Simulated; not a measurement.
# V_Cl in AcClO (P4/nmm), charge +1, part 2 of 2

Aim: the structure, spin and electronic states of V_Cl in AcClO (P4/nmm) with charge +1. The model is a cell of 48 host atoms with 1 Cl taken out.

Plane-wave PAW DFT, PBEsol and HSE06; relaxation and single points of a defect supercell at fixed charge in a uniform background.

So far: Starting point; Geometry, PBEsol.

## Step 3: Single point on the relaxed structure

Level of this step: plane-wave PAW DFT, PBEsol; single point of a supercell at fixed charge in a uniform background; PAW set dft+soft_1.

This run also reports how far each state near the gap is spread.

Input file qp1.semi/input.yaml:

```yaml
crystal:
  checkpoint: "../qp1.relax.run"
  host: checkpoint
total_charge: 1
basis:
  ecutwfc: 420
  xc_grid: 2
hamiltonian:
  xc: pbesol
  pseudopotentials:
    kind: paw
    paw: { Cl: "soft_1/Cl.paw", O: "soft_1/O.paw" }
    xc_functional: pbe
kpoints:
  mp_grid: { grid: [1, 1, 1], shift: [0.25, 0.25, 0.25] }
scf:
  occupations: { method: fixed }
  max_iter: 80
output:
  forces: true
  charged_corrections:
    epsilon: [4.22, 4.22, 4.09]
    static_epsilon: [15.22, 15.22, 10.58]
    defect_position: [0.25, 0.5, 0.315731]
  eigenvalues: true
  eigenstates: { localisation: true }
  populations: true
checkpoint:
  read: "../qp1.relax.run"
  write: "../qp1.semi.run"
  compress: false
  write_wavefunctions: false
  write_every: 100000
```

The run is started by

```
$ dft run input.yaml --threads 4 --pin off --max-ram 17899MiB --backend cpu --events-out ev --progress --plain --runs-dir out
```

Numbers of over 12 decimals in the logs are rounded to 6 here.

What it wrote:

```text
[...]
Warning: the atoms were moved onto the symmetric positions of the space group found under crystal.symmetry.tolerance 1.0e-5 (fractional; [...]
[...]
Warning: checkpoint.read: the run can stay near the saved state's solution: 43 site(s) moved relative to the saved geometry (max |Δs| = 5.931e-6 fractional); [...]
crystal.checkpoint: the structure is that of <dir>, a `relax` run, at its step 6: its result, under pbesol at a charge of 1 e; 47 atoms read, 0 with a starting moment; crystal.structure_sha256 for this input is
Ac: projections on atomic orbitals take those of the free atom [Xe 4f14] 5d10 5f0 6s2 6p6 6d1 7s2, of charge +0.00 (hamiltonian.pseudopotentials.projection_atoms); [...]
[...]
Crystal: 47 atoms, lattice volume = 997.409 Å³
Basis set: ecut = 420 eV, 19475 PW (Γ), exchange–correlation on 128×128×216 points (8 copies of the dense FFT grid, shifted against one another)
Bands: 322, of which v1, the nominal top of the filled ones, is band 268 counted from 1 (267 counted from 0)
Symmetry: 2 space group operations
[...]
k-points: 1
[...]
iter 1 solved again at ethr=7.75e-8 eV; its pass at ethr=3.10e-3 eV (dr2=4.16e-4 eV) is discarded
SCF iter   1: F=—  HF=-278740.441402 eV  |F-HF|=—  |Δ(HF+E_count)|=         —  Δρ=1.59e-6  dr2=3.43e-8  ethr=7.75e-8  ⟨swp⟩=6.0  Hψ=2178  notcnv=0  defer=52
eigensolver tolerance schedule: the retry pair's looser diagonalisation over-reported the residual by 12125.20 of it (diagonalisation noise at 0.44 of the residual, at the tolerance the schedule requests for it); [...]
[...]
SCF iter   2: F=—  HF=-278740.441280 eV  |F-HF|=—  |Δ(HF+E_count)|=   1.21e-4  Δρ=1.05e-6  dr2=1.93e-8  ethr=6.39e-12  ⟨swp⟩=21.0  Hψ=2449  notcnv=0
SCF iter   3: F=-278740.441280 eV  HF=-278740.441280 eV  |F-HF|=8.96e-9  |Δ(HF+E_count)|=   2.00e-8  Δρ=7.03e-7  dr2=8.33e-9  ethr=3.60e-12  ⟨swp⟩=1.0  Hψ=770  notcnv=0
SCF 1 converged in 3 iterations: F = -278740.441280 eV  dr2 = 8.33e-9
[...]
SCF converged after 3 iterations
Free energy (F): -278740.441280 eV
[...]
Internal energy: -278740.441280 eV  (E = F + TS)
E sigma→0 (E₀):  -278740.441280 eV
Fermi energy:    9.229517 eV
[...]
--- Forces (eV/Å), atoms counted from 1 ---
  atom   1  Ac    -0.00080019    -0.00080019     0.00073460
  atom   2  Ac     0.00023984    -0.00005578    -0.00046489
  [... 9 atoms left out ...]
  atom  12  O     -0.00030369    -0.00080368     0.00178105
  atom  13  Ac    -0.00086760     0.00075561    -0.00032257
  atom  14  Ac    -0.00004335    -0.00004335    -0.00641842
  atom  15  Cl    -0.00026980     0.00029914     0.00170341
  [... 6 atoms left out ...]
  atom  22  O     -0.00080368    -0.00030369     0.00178105
  atom  23  O      0.00020127     0.00092773     0.00189997
  [... 3 atoms left out ...]
  atom  27  Cl     0.00029914    -0.00026980     0.00170341
  [... 8 atoms left out ...]
  atom  36  Ac     0.00040543     0.00040543     0.00139679
  [... 2 atoms left out ...]
  atom  39  Cl     0.00021177     0.00021177    -0.00089174
  [... 6 atoms left out ...]
  atom  46  O      0.00092773     0.00020127     0.00189997
  [... 1 atom left out ...]
  max |Σ_I F_I| component: 1.31e-5 eV/Å
[...]
F Makov-Payne    = n/a  (the rows are of the electrons' constant alone; dft place-levels tells what screens the charge)
[...]
--- Band table (eV) ---
[...]
--- Löwdin populations: 47 sites ---
  site symbol       q [e]
     0     Ac     20.4178
     1     Ac     20.4213
  [... 9 atoms left out ...]
    11      O      6.3951
    12     Ac     20.4174
    13     Ac     20.4422
    14     Cl      7.1184
  [... 6 atoms left out ...]
    21      O      6.3951
    22      O      6.3951
  [... 3 atoms left out ...]
    26     Cl      7.1184
  [... 8 atoms left out ...]
    35     Ac     20.4179
  [... 2 atoms left out ...]
    38     Cl      7.1190
  [... 6 atoms left out ...]
    45      O      6.3951
  [... 1 atom left out ...]
  spilling = 0.001158 (of n_electrons = 536.000000)
```

The job ended after 34 s (4 threads of Arm Neoverse V1, shared host; peak memory 2.5 GiB).

Reading the cycles: dr2 is the Hartree energy of the density residual (eV), the measure of convergence; HF is the Harris–Foulkes estimate of the energy, which meets the free energy F at convergence.

From eigenstates.tsv, first k-point; energies on the run's zero. The participation number counts the atoms that a state is spread over, of 47; bands count from 0.

```
spin  band  energy (eV)  occupation  participation  largest share on  share
both   262        9.048        2.00           17.0               O28   0.09
both   263        9.075        2.00           14.2                O6   0.14
both   264        9.076        2.00           15.2               O12   0.10
both   265        9.103        2.00           10.0               O12   0.14
both   266        9.188        2.00           13.6               O28   0.10
both   267        9.229        2.00           10.6                O6   0.11
both   268       13.269        0.00           16.6              Ac13   0.08
both   269       14.043        0.00           38.6              Ac31   0.04
both   270       14.422        0.00           39.7              Cl26   0.04
both   271       14.765        0.00           24.0               Ac1   0.09
both   272       14.887        0.00           31.1              Cl26   0.08
```

Under PBEsol at one point at (¼, ¼, ¼), the highest filled state is spread over 11 of 47 atoms, and the lowest empty one, 4.04 eV above it, is spread over 17 of 47 atoms.

Valence electrons by atom (Löwdin), nearest atoms first, with the excess over far atoms of the same element, which can also hold differences between inequivalent host sites (the log counts sites from 0):

```
atom  distance from the centre (Å)  electrons  excess
 O23                          3.28      6.395   0.014
 O22                          3.28      6.395   0.014
Ac14                          3.28     20.442   0.021
 O46                          3.28      6.395   0.014
 O12                          3.28      6.395   0.014
Cl15                          3.32      7.118   0.030
Cl27                          3.32      7.118   0.030
Ac13                          3.32     20.417  -0.003
```

## Step 4: Single point, HSE06

Exact exchange opens the gap and lessens the self-interaction that spreads bound carriers; this run is a single point, since a relaxation would cost many times more. This run also reports how far each state near the gap is spread.

qp1.hyb/input.yaml, as its differences from qp1.semi/input.yaml of step 3:

```diff
@@ -8,3 +8,3 @@
 hamiltonian:
-  xc: pbesol
+  xc: hse06
   pseudopotentials:
@@ -12,3 +12,2 @@
     paw: { Cl: "soft_1/Cl.paw", O: "soft_1/O.paw" }
-    xc_functional: pbe
 kpoints:
@@ -29,3 +28,3 @@
   read: "../qp1.relax.run"
-  write: "../qp1.semi.run"
+  write: "../qp1.hyb.run"
   compress: false
```

What it wrote:

```text
[...]
Warning: kpoints.mp_grid.shift: disabling space-group detection — at a shift other than 0 and half a step a hybrid functional's run that is held to the crystal's symmetry can end above its lowest state, and by default nothing tells of it, so the full k-mesh [...]
[...]
Warning: checkpoint.read: hamiltonian.xc differs: saved pbesol, current hse06; the SCF iterates under this deck's functional from the saved state
[...]
exact exchange: scf.exx.singularity resolves to wigner_seitz, which cuts the screened interaction at the faces of the exchange supercell's Wigner-Seitz cell, so that each pair interacts once, at the shortest of its separations (the periodic images that this [...]
[...]
davidson cushion auto → on  (no smearing: the cushion is to keep the highest requested band from converging to the state above it; pin scf.eigensolver.cushion to override)
Crystal: 47 atoms, lattice volume = 997.409 Å³
[...]
atom  22  O      0.01840082    -0.00019292    -0.02813141
  atom  23  O     -0.00000998    -0.01851591    -0.02814193
  [... 3 atoms left out ...]
  atom  27  Cl    -0.01354248     0.01385215     0.04365730
  [... 8 atoms left out ...]
  atom  36  Ac    -0.02716390    -0.02771864     0.04743440
  [... 2 atoms left out ...]
  atom  39  Cl    -0.01392419    -0.01391027     0.04536757
  [... 6 atoms left out ...]
  atom  46  O     -0.01842603     0.00024854    -0.02819283
  [... 1 atom left out ...]
  max |Σ_I F_I| component: 1.00e-4 eV/Å
[...]
--- Band table (eV) ---
[...]
--- Löwdin populations: 47 sites ---
  site symbol       q [e]
     0     Ac     20.2661
     1     Ac     20.2659
  [... 9 atoms left out ...]
    11      O      6.4859
    12     Ac     20.2659
    13     Ac     20.2915
    14     Cl      7.1795
  [... 6 atoms left out ...]
    21      O      6.4859
    22      O      6.4859
  [... 3 atoms left out ...]
    26     Cl      7.1795
  [... 8 atoms left out ...]
    35     Ac     20.2662
  [... 2 atoms left out ...]
    38     Cl      7.1799
  [... 6 atoms left out ...]
    45      O      6.4859
  [... 1 atom left out ...]
  spilling = 0.001304 (of n_electrons = 536.000000)
[key lines of the parts left out:]
Free energy (F): -281981.975115 eV
Fermi energy:    8.379732 eV
```

Run time: 13 min. Hardware: 4 threads; peak memory 7.5 GiB.

Under HSE06 at one point at (¼, ¼, ¼) the largest force component on this structure is 0.06 eV/Å.

Under HSE06 at one point at (¼, ¼, ¼), the highest filled state is spread over 11 of 47 atoms, and the lowest empty one, 5.34 eV above it, is spread over 16 of 47 atoms.

## Step 5: Outcome

```
charge                                                                     : +1
total moment                                                               : none, the run has no spin polarisation
energy gained in the first finished relaxation of this state as set up     : 0.89 eV, from the randomly displaced start
largest displacement from the ideal sites (PBEsol)                         : 0.19 Å
atoms nearest to the centre (PBEsol)                                       : O 3.28, O 3.28, Ac 3.28, O 3.28, O 3.28, Cl 3.32, Cl 3.32, Ac 3.32, Cl 3.32, Ac 3.32, Cl 3.32, Ac 3.32, Ac 3.32 Å
highest filled state at the first k-point (PBEsol, one point at (¼, ¼, ¼)) : spread over 11 of 47 atoms
lowest empty state at the first k-point (PBEsol, one point at (¼, ¼, ¼))   : 4.04 eV above it, spread over 17 of 47 atoms
highest filled state at the first k-point (HSE06, one point at (¼, ¼, ¼))  : spread over 11 of 47 atoms
lowest empty state at the first k-point (HSE06, one point at (¼, ¼, ¼))    : 5.34 eV above it, spread over 16 of 47 atoms
```

At charge +1 the cell relaxes by 0.89 eV from its start (a figure that depends in part on that start) in its first finished relaxation; after the last one (PBEsol) atoms stand up to 0.19 Å from the ideal sites; at the first k-point (PBEsol, one point at (¼, ¼, ¼)) the highest filled state is spread over 11 of 47 atoms and the lowest empty one lies 4.04 eV above it. The energy fell by 0.887 eV from the randomly displaced start; against the sites as typed, Cl27 ends farthest off, by 0.19 Å, once the mean shift is taken out. Keep in mind (PBEsol results): one k-point off the zone centre stands for the whole zone; the images are only 8.4 Å apart; PBEsol makes the gap too small and tends to spread out bound carriers; spin–orbit coupling, which can matter with heavy atoms, is left out.

[Logs are printed without paths, hosts, clocks, repeated set-up lines and the standing remarks that a program may print on its own settings, such as how far it seeks lower states.]

[Hosts, paths, dates, database ids (printed as entryN), source tags and the programs' standing remarks are cut or masked in the printed files.]

[A defect's name tells the site on which it was built; relaxed atoms can leave that site.]

[For some hosts the program warned that the k-mesh of the response run may be too coarse for force constants and the static dielectric constant; such warnings are not shown here.]
